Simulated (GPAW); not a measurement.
# Cost against accuracy in the optics of TiO2 (Rutile), part 2 of 2

Aim: to see which settings the spectrum of TiO2 (Rutile) depends on, and what each costs.

GPAW 26.7.0; DFT, PBE, plane-wave PAW (GPAW data sets), scalar-relativistic, RPA, optical limit.

So far. Step 6 (ALDA kernel): ε∞ goes from 6.91 to 6.99 and the main peak stays at 4.48 eV, at about the same cost with the bands' step included (this step alone took 37 s, against 29 s). Step 7 (ALDA kernel with scissors of 0.5 eV): ε∞ goes from 6.91 to 6.45 and the main peak goes from 4.48 to 4.98 eV, at about the same cost with the bands' step included (this step alone took 36 s, against 29 s). Kernel and scissors change together here, so their effects are mixed.

**8. ALDA kernel with scissors of 1 eV (continued)**

The runs together, line E ∥ x. Im ε, E ∥ x against photon energy; read off at these points:

```
photon energy (eV)  base run  ALDA kernel with scissors of 1 eV
             0.000         0                                  0
             0.250    0.0163                            0.00818
             0.500    0.0335                             0.0166
             0.750    0.0529                             0.0257
             1.000    0.0761                             0.0356
             1.250     0.106                             0.0469
             1.500     0.146                             0.0603
             1.750     0.208                             0.0766
             2.000     0.322                             0.0974
             2.250     0.554                              0.125
             2.500      1.20                              0.165
             2.750      3.24                              0.226
             3.000      7.23                              0.342
             3.250      6.78                              0.578
             3.500      7.53                               1.24
             3.750      7.63                               3.34
             3.807      7.74                               4.23
             4.000      6.97                               7.39
             4.250      6.80                               6.96
             4.500      7.92                               7.69
             4.750      6.38                               7.77
             5.000      5.28                               7.06
             5.250      4.21                               6.90
             5.466      3.73                               7.99
             5.500      3.71                               7.96
             5.750      3.22                               6.39
             6.000      3.28                               5.28
             6.250      3.40                               4.20
             6.500      3.68                               3.70
             6.750      4.44                               3.20
             7.000      5.00                               3.26
             7.250      5.01                               3.39
             7.500      6.13                               3.68
             7.554      6.27                               3.87
             7.750      5.51                               4.44
             8.000      4.94                               5.02
             8.250      4.43                               5.05
             8.500      3.58                               6.16
             8.578      3.38                               6.30
             8.750      2.74                               5.51
             9.000      1.92                               4.96
             9.250      1.89                               4.45
             9.500      1.81                               3.61
             9.750      1.73                               2.77
            10.000      1.77                               1.96
            10.250      1.51                               1.91
            10.500      1.38                               1.83
            10.750      1.19                               1.75
            11.000      1.30                               1.76
            11.250      1.13                               1.50
            11.500      1.19                               1.37
            11.750      1.28                               1.21
            12.000      1.07                               1.32
            12.250      1.17                               1.14
            12.500      1.03                               1.22
            12.750      1.33                               1.29
            13.000      1.55                               1.09
            13.250      1.88                               1.22
            13.500      1.34                               1.09
            13.750      1.07                               1.41
```

ε∞ goes from 6.91 to 6.01 and the main peak goes from 4.48 to 5.48 eV, at about the same cost with the bands' step included (this step alone took 36 s, against 29 s). Kernel and scissors change together here, so their effects are mixed.

**9. The ladder**

Times include the step that made the bands; memory is that of the last step alone.

Times are for 1 thread of Arm Neoverse V2, shared host. The series side by side:

```
no.                                  run  electronic dielectric constant ε∞, mean over x, y and z (by symmetry where fewer were run)  main peak of Im epsilon, first axis (eV)     time  memory (GiB)
  1             dielectric function, RPA                                                                                       6.909                                     4.481  3.3 min          0.38
  2                     scissors of 2 eV                                                                                       5.298                                     6.483  3.3 min          0.38
  3                     scissors of 3 eV                                                                                       4.813                                     7.483  3.3 min          0.38
  4                          ALDA kernel                                                                                       6.985                                     4.478  3.4 min          0.82
  5  ALDA kernel with scissors of 0.5 eV                                                                                       6.449                                     4.979  3.4 min          0.82
  6    ALDA kernel with scissors of 1 eV                                                                                       6.015                                     5.478  3.4 min          0.82
```

**10. Outcome**

| Property | Result |
| --- | --- |
| electronic dielectric constant ε∞, mean over x, y and z (by symmetry where fewer were run) (RPA) | 6.91 |
| main peak of Im epsilon, first axis | 4.48 eV |

What this shows: ε∞ moves most in “scissors of 3 eV” (-30 %), “scissors of 2 eV” (-23 %) and “ALDA kernel with scissors of 1 eV” (-13 %). On the mesh the gap is 1.91 eV and the least direct gap 1.91 eV. Across the runs of step 9 the electronic dielectric constant ε∞, mean over x, y and z (by symmetry where fewer were run) runs from 4.81 (scissors of 3 eV) to 6.99 (ALDA kernel). In the base spectrum excitons and phonon-assisted transitions are missing; PBE gaps are as a rule too small, which pulls the onset down and ε∞ up. The sum runs over mesh points, so small or evenly spaced maxima can still be ripples of the mesh. In this version of GPAW the matrix elements of the optical limit are incomplete, which can lower ε − 1 by up to a tenth where first-row anions or d states rule, and shift it by more in d metals.

[Machine, clock and banner lines and Python warnings are left out of the logs.]

[Logs are printed without paths, hosts, clocks, repeated set-up lines and the standing remarks that a program may print on its own settings, such as how far it seeks lower states.]

[Hosts, paths, dates, database ids (printed as entryN), source tags and the programs' standing remarks are cut or masked in the printed files.]
